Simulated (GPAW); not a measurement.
# Core-hole calculation of the F K edge in KAgF3 (Cmmm), part 2 of 2

Wanted: the F K-edge spectrum of KAgF3 (Cmmm), site by site, with its photon-energy scale.

GPAW 26.7.0; X-ray absorption from dipole matrix elements to empty bands, plane-wave PAW LDA.

So far. Step 6 (Spectrum with XCH, F atom 3): Main maxima below 24 eV (height): 0.2 eV (0.62), 6.4 eV (2.22) and 17.1 eV (1.53).  Step 6 (Spectrum with XCH, F atom 3): The total-energy difference is 686.88 eV. One term is added: -9.89 eV, since the hole is spin-paired here and a spin-polarised one costs that much less in the free atom (computed apart). The photon energy is then 676.99 eV.

## (7) Spectrum with XCH, F atom 4

The holes are 7.4 Å apart. The excited electron is kept in the cell, where it fills the lowest empty states and screens the hole. After the field has converged, empty bands are computed with the density fixed and the dipole matrix elements are summed.

Input file xas.py:

```python
import numpy as np
from ase import Atoms
from ase.parallel import parprint, paropen
from gpaw import GPAW, PW, FermiDirac, Mixer, MixerDif, setup_paths
from gpaw.test import gen
setup_paths.insert(0, '.')
gen('F', name='fch1s', xcname='LDA', corehole=(1, 0, 1), write_xml=True)
from gpaw.mpi import world
world.barrier()

atoms = Atoms('Ag4K4F12',
    cell=[[-6.186, 0, -4.15],
     [6.186, 0, -4.15],
     [0, -6.27, 4.15]],
    scaled_positions=[[0.75, 0.25, 0],
     [0.25, 0.25, 0.5],
     [0.25, 0.75, 0],
     [0.75, 0.75, 0.5],
     [0.75, 0.75, 0],
     [0.25, 0.75, 0.5],
     [0.25, 0.25, 0],
     [0.75, 0.25, 0.5],
     [0.5, 0, 0],
     [0, 0, 0.5],
     [0, 0.5, 0],
     [0.5, 0.5, 0.5],
     [0.75, 0, 0.75],
     [0.25, 0, 0.25],
     [0.25, 0.5, 0.75],
     [0.75, 0.5, 0.25],
     [0, 0.25, 0.25],
     [0.5, 0.25, 0.75],
     [0.5, 0.75, 0.25],
     [0, 0.75, 0.75]],
    pbc=True)
atoms.calc = calc = GPAW(legacy_gpaw=True, mode=PW(500), xc='LDA', setups={12: 'fch1s'},
    kpts={'size': (3, 3, 3), 'gamma': True}, occupations=FermiDirac(0.1),
    charge=-1, mixer=Mixer(0.1, 5, 50), maxiter=150,
    convergence={'density': 0.0001}, txt='scf.txt')
energy = atoms.get_potential_energy() + calc.get_reference_energy()
ef = calc.get_fermi_level()
out = dict(energy=energy, fermi=ef, forces=atoms.get_forces().tolist())
parprint(f'all-electron energy {energy:.4f} eV, Fermi level {ef:.4f} eV')
ev = np.array([[calc.get_eigenvalues(k, s) for k in range(len(calc.get_ibz_k_points()))] for s in range(calc.get_number_of_spins())])
out['homo'], out['lumo'], out['counts'] = ev[ev < ef].max(), ev[ev > ef].min(), sorted(set((ev < ef).sum((0, 2)).tolist()))
out['filled'] = (ev[:, 0] < ef).sum(1).tolist()

from ase.units import Ha
from gpaw.xas import dipole_matrix_elements
nb = int(calc.get_number_of_electrons() / 2) + 194
top, nb = nb, nb + 8 + nb // 12
nscf = calc.fixed_density(kpts={'size': (4, 4, 4), 'gamma': True}, nbands=nb,
    convergence={'bands': top, 'eigenstates': 1e-5}, maxiter=60, txt='nscf.txt')
cell = atoms.cell.array
ops = [cell.T @ U.T @ np.linalg.inv(cell.T) for U in nscf.wfs.kd.symmetry.op_scc]
E = np.arange(-6, 34, 0.1)
fwhm = np.interp(E, [4, 25], [0.9, 3.5])
Y, X, zero, highest = 0, 0, 1e9, 1e9
for spin in range(nscf.get_number_of_spins()):
    wfs = nscf.wfs
    A = dipole_matrix_elements(wfs.setups[12])
    eps = np.zeros((wfs.kd.nibzkpts, nb))
    d = np.zeros((3, A.shape[1], wfs.kd.nibzkpts, nb), complex)
    for kpt in wfs.kpt_u:
        if kpt.s == spin and 12 in kpt.P_ani:
            eps[kpt.k] = kpt.eps_n * Ha
            d[:, :, kpt.k] = (kpt.weight * wfs.nspins / 2) ** 0.5 * np.inner(A, kpt.P_ani[12])
    world.sum(eps)
    world.sum(d)
    T = np.einsum('amkn,bmkn->abkn', d, d.conj()).real
    T = sum(np.einsum('ai,ijkn,bj->abkn', R, T, R) for R in ops) / len(ops)
    empty = eps > ef
    zero, highest = min(zero, eps[empty].min()), min(highest, eps[:, top - 1].min())
    lines = [(eps, T, empty)] if spin == 0 else lines + [(eps, T, empty)]
for eps, T, empty in lines:
    f = np.einsum('aakn->akn', T).reshape(3, -1)
    x = eps.ravel() - zero
    w = np.interp(x, E, fwhm) / 2.35482
    g = np.exp(-0.5 * ((E[:, None] - x) / w) ** 2) / (w * (2 * np.pi) ** 0.5)
    Y = Y + (f * empty.ravel()) @ g.T
    X = X + (f * ~empty.ravel()) @ g.T
out.update(E=E.round(2).tolist(), xas=Y.tolist(), xes=X.tolist(), zero=zero, valid=highest - zero, nk=len(eps), nb=nb)
for i in range(0, len(E), 10):
    parprint(f'{E[i]:7.2f}', *(f'{v:10.3e}' for v in Y[:, i]))
import json
with paropen('out.json', 'w') as f:
    json.dump(out, f)
```

Started as:

```bash
> OMP_NUM_THREADS=1 mpirun -n 4 gpaw python xas.py
```

Run time: 19 min. Hardware: 4 MPI ranks of Arm Neoverse N1, shared host; peak memory 0.84 GiB.

The F K spectrum, F atom 4, excited-electron core hole (neutral cell) (energy from the lowest empty level; intensity scaled to a mean of 1 over the first 20 eV; polarised curves are means over the symmetry-equivalent atoms):

```tsv
E (eV)	isotropic	ε ∥ x	ε ∥ y	ε ∥ z
-2.0	0.00	0.00	0.00	0.00
-1.0	0.00	0.00	0.00	0.00
0.0	0.17	0.25	0.26	0.00
1.0	0.05	0.08	0.08	0.00
2.0	0.01	0.01	0.01	0.01
3.0	0.09	0.11	0.11	0.05
4.0	0.62	0.77	0.81	0.29
5.0	1.51	1.76	1.88	0.88
6.0	2.22	2.09	2.18	2.40
7.0	2.13	1.91	1.99	2.48
8.0	2.03	2.15	2.07	1.89
9.0	1.21	1.38	1.27	0.99
10.0	0.92	1.11	1.03	0.62
11.0	0.97	1.08	1.02	0.81
12.0	0.95	0.97	0.93	0.94
13.0	0.66	0.69	0.68	0.61
14.0	0.43	0.47	0.47	0.35
15.0	0.48	0.48	0.48	0.47
16.0	0.93	0.84	0.84	1.12
17.0	1.46	1.20	1.19	1.97
18.0	1.52	1.18	1.15	2.22
19.0	1.19	0.92	0.91	1.75
20.0	0.87	0.71	0.74	1.15
21.0	0.73	0.67	0.73	0.80
22.0	0.82	0.83	0.91	0.72
23.0	1.02	1.09	1.17	0.79
24.0	1.20	1.31	1.35	0.93
25.0	1.30	1.41	1.43	1.07
26.0	1.37	1.44	1.46	1.21
27.0	1.46	1.51	1.55	1.33
28.0	1.61	1.66	1.71	1.45
29.0	1.77	1.85	1.88	1.59
30.0	1.85	1.96	1.92	1.67
31.0	1.75	1.89	1.79	1.57
32.0	1.49	1.64	1.51	1.33
```

Main maxima below 24 eV (height): 0.3 eV (0.21), 6.3 eV (2.31), 11.5 eV (1.00) and 17.6 eV (1.56). 

The total-energy difference is 686.31 eV. With the free-atom term of -9.89 eV for this edge, the photon energy is 676.42 eV.

## (8) Cell without a hole, the energy reference

The cell and mesh change for the next run, so it gets a reference energy of its own.

Input file scf.py:

```python
import numpy as np
from ase import Atoms
from ase.parallel import parprint, paropen
from gpaw import GPAW, PW, FermiDirac, Mixer, MixerDif, setup_paths
from gpaw.test import gen
setup_paths.insert(0, '.')
gen('F', name='nch1s', xcname='LDA', corehole=(1, 0, 0), write_xml=True)
from gpaw.mpi import world
world.barrier()

atoms = Atoms('AgKF3',
    cell=[[0, 0, 4.15],
     [3.093, -3.135, 0],
     [3.093, 3.135, 0]],
    scaled_positions=[[0, 0.5, 0.5],
     [0.5, 0, 0],
     [0.5, 0.5, 0.5],
     [0, 0, 0.5],
     [0, 0.5, 0]],
    pbc=True)
atoms.calc = calc = GPAW(legacy_gpaw=True, mode=PW(500), xc='LDA', setups={2: 'nch1s'},
    kpts={'size': (4, 4, 4), 'gamma': True}, occupations=FermiDirac(0.1),
    charge=0, mixer=Mixer(0.1, 5, 50), maxiter=150,
    convergence={'density': 0.0001}, txt='scf.txt')
energy = atoms.get_potential_energy() + calc.get_reference_energy()
ef = calc.get_fermi_level()
out = dict(energy=energy, fermi=ef, forces=atoms.get_forces().tolist())
parprint(f'all-electron energy {energy:.4f} eV, Fermi level {ef:.4f} eV')
ev = np.array([[calc.get_eigenvalues(k, s) for k in range(len(calc.get_ibz_k_points()))] for s in range(calc.get_number_of_spins())])
out['homo'], out['lumo'], out['counts'] = ev[ev < ef].max(), ev[ev > ef].min(), sorted(set((ev < ef).sum((0, 2)).tolist()))
out['filled'] = (ev[:, 0] < ef).sum(1).tolist()
import json
with paropen('out.json', 'w') as f:
    json.dump(out, f)
```

Started as:

```bash
> OMP_NUM_THREADS=1 mpirun -n 4 gpaw python scf.py
```

The job ended after 17 s (4 MPI ranks; peak memory 0.2 GiB).

## (9) Spectrum with XCH, F atom 3

A smaller cell brings the holes closer; here they are 4.2 Å apart.

Changed against the first core-hole run: supercell atoms from 20 to 5; the field's mesh follows (3×3×3 to 4×4×4).

xas.py, as its differences from that of step 7:

```diff
@@ -10,29 +10,14 @@
 
-atoms = Atoms('Ag4K4F12',
-    cell=[[-6.186, 0, -4.15],
-     [6.186, 0, -4.15],
-     [0, -6.27, 4.15]],
-    scaled_positions=[[0.75, 0.25, 0],
-     [0.25, 0.25, 0.5],
-     [0.25, 0.75, 0],
-     [0.75, 0.75, 0.5],
-     [0.75, 0.75, 0],
-     [0.25, 0.75, 0.5],
-     [0.25, 0.25, 0],
-     [0.75, 0.25, 0.5],
+atoms = Atoms('AgKF3',
+    cell=[[0, 0, 4.15],
+     [3.093, -3.135, 0],
+     [3.093, 3.135, 0]],
+    scaled_positions=[[0, 0.5, 0.5],
      [0.5, 0, 0],
+     [0.5, 0.5, 0.5],
      [0, 0, 0.5],
-     [0, 0.5, 0],
-     [0.5, 0.5, 0.5],
-     [0.75, 0, 0.75],
-     [0.25, 0, 0.25],
-     [0.25, 0.5, 0.75],
-     [0.75, 0.5, 0.25],
-     [0, 0.25, 0.25],
-     [0.5, 0.25, 0.75],
-     [0.5, 0.75, 0.25],
-     [0, 0.75, 0.75]],
+     [0, 0.5, 0]],
     pbc=True)
-atoms.calc = calc = GPAW(legacy_gpaw=True, mode=PW(500), xc='LDA', setups={12: 'fch1s'},
-    kpts={'size': (3, 3, 3), 'gamma': True}, occupations=FermiDirac(0.1),
+atoms.calc = calc = GPAW(legacy_gpaw=True, mode=PW(500), xc='LDA', setups={2: 'fch1s'},
+    kpts={'size': (4, 4, 4), 'gamma': True}, occupations=FermiDirac(0.1),
     charge=-1, mixer=Mixer(0.1, 5, 50), maxiter=150,
@@ -49,5 +34,5 @@
 from gpaw.xas import dipole_matrix_elements
-nb = int(calc.get_number_of_electrons() / 2) + 194
+nb = int(calc.get_number_of_electrons() / 2) + 51
 top, nb = nb, nb + 8 + nb // 12
-nscf = calc.fixed_density(kpts={'size': (4, 4, 4), 'gamma': True}, nbands=nb,
+nscf = calc.fixed_density(kpts={'size': (5, 5, 5), 'gamma': True}, nbands=nb,
     convergence={'bands': top, 'eigenstates': 1e-5}, maxiter=60, txt='nscf.txt')
@@ -60,3 +45,3 @@
     wfs = nscf.wfs
-    A = dipole_matrix_elements(wfs.setups[12])
+    A = dipole_matrix_elements(wfs.setups[2])
     eps = np.zeros((wfs.kd.nibzkpts, nb))
@@ -64,5 +49,5 @@
     for kpt in wfs.kpt_u:
-        if kpt.s == spin and 12 in kpt.P_ani:
+        if kpt.s == spin and 2 in kpt.P_ani:
             eps[kpt.k] = kpt.eps_n * Ha
-            d[:, :, kpt.k] = (kpt.weight * wfs.nspins / 2) ** 0.5 * np.inner(A, kpt.P_ani[12])
+            d[:, :, kpt.k] = (kpt.weight * wfs.nspins / 2) ** 0.5 * np.inner(A, kpt.P_ani[2])
     world.sum(eps)
```

Started as:

```bash
> OMP_NUM_THREADS=1 mpirun -n 4 gpaw python xas.py
```

Elapsed: 43 s, on 4 MPI ranks; peak memory 0.26 GiB; 2.9 min of CPU time.

These settings depart from the first run's and aren't meant as converged.

The scaled spectrum changes by 50 % r.m.s. A shift of -2.0 eV leaves 23 %. The highest intensity below 16 eV goes from 6.4 eV (2.22) to 5.4 eV (1.95).

```tsv
E (eV)	first run	this run
-2.0	0.00	0.00
-0.5	0.14	0.01
1.0	0.12	0.16
2.5	0.03	0.53
4.0	0.58	1.83
5.5	1.85	1.93
7.0	2.05	1.32
8.5	1.58	1.47
10.0	0.96	0.87
11.5	0.95	0.45
13.0	0.67	0.80
14.5	0.51	1.42
16.0	1.18	1.18
17.5	1.48	0.68
19.0	0.97	0.60
20.5	0.66	0.94
22.0	0.74	1.32
23.5	1.10	1.37
25.0	1.35	1.23
26.5	1.36	1.26
28.0	1.40	1.40
29.5	1.59	1.51
31.0	1.65	1.47
```

## (10) What the core hole does

Both curves are counted from their own zero, so only the shift of weight within the empty states shows.

```tsv
E (eV)	no hole	XCH
-2.0	0.00	0.00
-1.0	0.00	0.01
0.0	1.29	0.54
1.0	0.45	0.12
2.0	0.00	0.01
3.0	0.09	0.09
4.0	0.23	0.58
5.0	0.84	1.56
6.0	1.14	2.10
7.0	1.55	2.05
8.0	2.01	1.89
9.0	2.10	1.24
10.0	1.41	0.96
11.0	1.24	0.94
12.0	1.25	0.91
13.0	1.05	0.67
14.0	0.69	0.49
15.0	0.50	0.65
16.0	0.61	1.18
17.0	0.94	1.53
18.0	1.22	1.33
19.0	1.18	0.97
20.0	0.89	0.73
21.0	0.61	0.64
22.0	0.51	0.74
23.0	0.56	0.97
24.0	0.71	1.21
25.0	0.87	1.35
26.0	0.99	1.37
27.0	1.04	1.36
28.0	1.05	1.40
29.0	1.07	1.52
30.0	1.12	1.64
31.0	1.18	1.65
32.0	1.26	1.54
```

With each curve scaled to its own mean, the area from −2 to 6 eV with the hole is 3.9 against 3.5, and the centre of weight from −1 to 20 eV moves by +0.3 eV (first and strongest maxima below 20 eV: 0.3 eV (1.92), 8.6 eV (2.23) and 18.4 eV (1.25) without the hole, 0.2 eV (0.62), 6.4 eV (2.22) and 17.1 eV (1.53) with it); the shape changes all the same, by 44 % r.m.s.

## (11) Site by site

```tsv
atom	surroundings	onset shift (eV)	energy of the highest intensity below 16 eV
3	2 Ag at 2.08 Å (linear, site symmetry mmm)	+0.00	6.4
4	2 Ag at 2.20 Å (linear, site symmetry 2/m)	-0.57	6.3
```

On one energy scale, from the first site's zero:

```tsv
E (eV)	atom 3	atom 4
-2.0	0.00	0.00
-1.0	0.01	0.05
0.0	0.54	0.16
1.0	0.12	0.00
2.0	0.01	0.04
3.0	0.09	0.26
4.0	0.58	1.22
5.0	1.56	1.90
6.0	2.10	2.25
7.0	2.05	2.13
8.0	1.89	1.57
9.0	1.24	0.98
10.0	0.96	0.93
11.0	0.94	0.99
12.0	0.91	0.80
13.0	0.67	0.51
14.0	0.49	0.41
15.0	0.65	0.69
16.0	1.18	1.26
17.0	1.53	1.56
18.0	1.33	1.35
19.0	0.97	0.99
20.0	0.73	0.76
21.0	0.64	0.76
22.0	0.74	0.93
23.0	0.97	1.13
24.0	1.21	1.27
25.0	1.35	1.34
26.0	1.37	1.42
27.0	1.36	1.54
28.0	1.40	1.71
29.0	1.52	1.84
30.0	1.64	1.82
31.0	1.65	1.62
32.0	1.54	1.32
```

## (12) Outcome

| Property | Result |
| --- | --- |
| absorber and edge | F K, atom 3 of the ground-state input (counted from 1) |
| surroundings | 2 Ag at 2.08 Å (linear, site symmetry mmm) |
| highest intensity below 16 eV | 6.4 eV above the zero, height 2.22 |
| photon energy of the zero, with the added terms | 677.0 eV (raw 686.9 eV; LDA puts this hole about 5 eV below PBE, itself good to a few eV) |

In words: The F K edge of atom 3, with 2 Ag at 2.08 Å (linear, site symmetry mmm), has its highest intensity of the first 16 eV at 6.4 eV above the zero, near 683 eV in photon energy (LDA puts this hole about 5 eV below PBE, itself good to a few eV), 2.2 times the mean level of the first 20 eV (Gaussian full width 0.9 eV up to 4 eV, rising linearly to 3.5 eV at 25 eV). The F K spectra of the 2 sites differ in shape by up to 11 % r.m.s. after the best shift, and their zeros spread over 0.57 eV. With each curve scaled to its own mean, the area from −2 to 6 eV with the hole is 3.9 against 3.5, and the centre of weight from −1 to 20 eV moves by +0.3 eV (first and strongest maxima below 20 eV: 0.3 eV (1.92), 8.6 eV (2.23) and 18.4 eV (1.25) without the hole, 0.2 eV (0.62), 6.4 eV (2.22) and 17.1 eV (1.53) with it); the shape changes all the same, by 44 % r.m.s. A cell with holes 4.2 Å apart changes the curve by 50 % r.m.s. (23 % after the best shift). At the F K edge of atom 3 polarisation matters most near 4.9 eV, where the curves differ by 2.5 on this scale. 1 further run of this session is left out of this account as redundant. The primitive cell holds an odd number of electrons, so a spin-paired run has to come out metallic; that is right for a metal, but some such compounds are magnetic or distorted insulators. The mesh is coarse (0.26 Å⁻¹ between points), so small maxima may be mesh ripples. The structure is a published determination, not relaxed.

[Logs are printed without paths, hosts, clocks, repeated set-up lines and the standing remarks that a program may print on its own settings, such as how far it seeks lower states.]

[Hosts, paths, dates, database ids (printed as entryN), source tags and the programs' standing remarks are cut or masked in the printed files.]

[Lists of maxima count a maximum above −3 eV only where it reaches 4 % of the highest in the window and stands out from its surroundings by 2 % of it (1.5 % where it reaches 55 %); shoulders and weaker maxima are passed over, and of the rest the first, up to two pre-edge ones and the few strongest are named.]
